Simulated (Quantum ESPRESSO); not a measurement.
Computed results, one entry a study.

```
AlN (P6_3mc): ranks, pools and solver keys
1.0
     3.08214    0.00000    0.00000
    -1.54107    2.66921    0.00000
     0.00000    0.00000    4.93343
Al N
2 2
Direct
  0.33333 0.66667 0.99902
  0.66667 0.33333 0.49902
  0.33333 0.66667 0.38098
  0.66667 0.33333 0.88098
# method: DFT LDA, scalar-relativistic, plane waves, PseudoDojo norm-conserving pseudopotentials
# program: Quantum ESPRESSO 7.5
# settings of one run: cutoff 84 Ry, 9×9×4 k-mesh, fixed occupations, response threshold 1.00e-18, field response on, q point (0, 0, 0), ranks 32, pools 32
# notes: The database entry behind the starting cell differs from later determinations by our own check (inner coordinate u about 0.002 short). These are harmonic frequencies at zero temperature: anharmonic shifts and linewidths and thermal expansion are left out.
# space group after relaxation: P6_3mc
# volume per atom: 10.1 Å³
# gap on the k-mesh: 4.49 eV
# highest optical zone-centre mode (no LO-TO term): 735.8 cm⁻¹
# lowest optical zone-centre mode: 241.6 cm⁻¹
# mean high-frequency dielectric constant: 4.42
# largest Born charge in size (third of the trace): 2.56 e
# fastest layout: 32 ranks in 16 pools, 72 s
```

Wall times in the study that this comes from, which may hold more runs than are used here (LDA, AlN, 4 atoms, cutoff 84 Ry):

| program | run | k-mesh | hardware | runs | wall time |
| --- | --- | --- | --- | --- | --- |
| Quantum ESPRESSO's pw.x | SCF | 6×6×4 | 32 MPI ranks of Arm Neoverse N1, host not shared | 1 | 2.8 s |
| Quantum ESPRESSO's pw.x | cell relaxation | 9×9×4 | 32 MPI ranks of Arm Neoverse N1, host not shared | 1 | 22 s |
| Quantum ESPRESSO's pw.x | SCF | 9×9×4 | 32 MPI ranks of Arm Neoverse N1, host not shared | 12 | 4.5 to 14 s each |
| Quantum ESPRESSO's ph.x | phonons by linear response | 9×9×4 | 32 MPI ranks of Arm Neoverse N1, host not shared | 11 | 72 s to 4.8 min each |
| Quantum ESPRESSO's pw.x | SCF | 9×9×4 | 16 MPI ranks of Arm Neoverse N1, host not shared | 2 | 8.1 to 9.1 s each |
| Quantum ESPRESSO's ph.x | phonons by linear response | 9×9×4 | 16 MPI ranks of Arm Neoverse N1, host not shared | 2 | 1.9 to 2.3 min each |
| Quantum ESPRESSO's pw.x | SCF | 9×9×4 | 8 MPI ranks of Arm Neoverse N1, host not shared | 2 | 11 to 12 s each |
| Quantum ESPRESSO's ph.x | phonons by linear response | 9×9×4 | 8 MPI ranks of Arm Neoverse N1, host not shared | 2 | 3.1 to 3.7 min each |
| Quantum ESPRESSO's pw.x | SCF | 9×9×4 | 4 MPI ranks of Arm Neoverse N1, host not shared | 2 | 18 to 21 s each |
| Quantum ESPRESSO's ph.x | phonons by linear response | 9×9×4 | 4 MPI ranks of Arm Neoverse N1, host not shared | 2 | 5.5 to 6.6 min each |
| Quantum ESPRESSO's pw.x | SCF | 9×9×4 | 2 MPI ranks of Arm Neoverse N1, host not shared | 2 | 39 to 43 s each |
| Quantum ESPRESSO's ph.x | phonons by linear response | 9×9×4 | 2 MPI ranks of Arm Neoverse N1, host not shared | 2 | 11 to 13 min each |
| Quantum ESPRESSO's pw.x | SCF | 9×9×4 | 1 thread of Arm Neoverse N1, host not shared | 1 | 59 s |

Each time is that of one step. Some steps read the files of earlier runs, which need not all be listed here.

[Host names and launcher messages were left out of these logs when they were recorded.]

[Logs are printed without paths, hosts, clocks, repeated set-up lines and the standing remarks that a program may print on its own settings, such as how far it seeks lower states.]

[Hosts, paths, dates, database ids (printed as entryN), source tags and the programs' standing remarks are cut or masked in the printed files.]
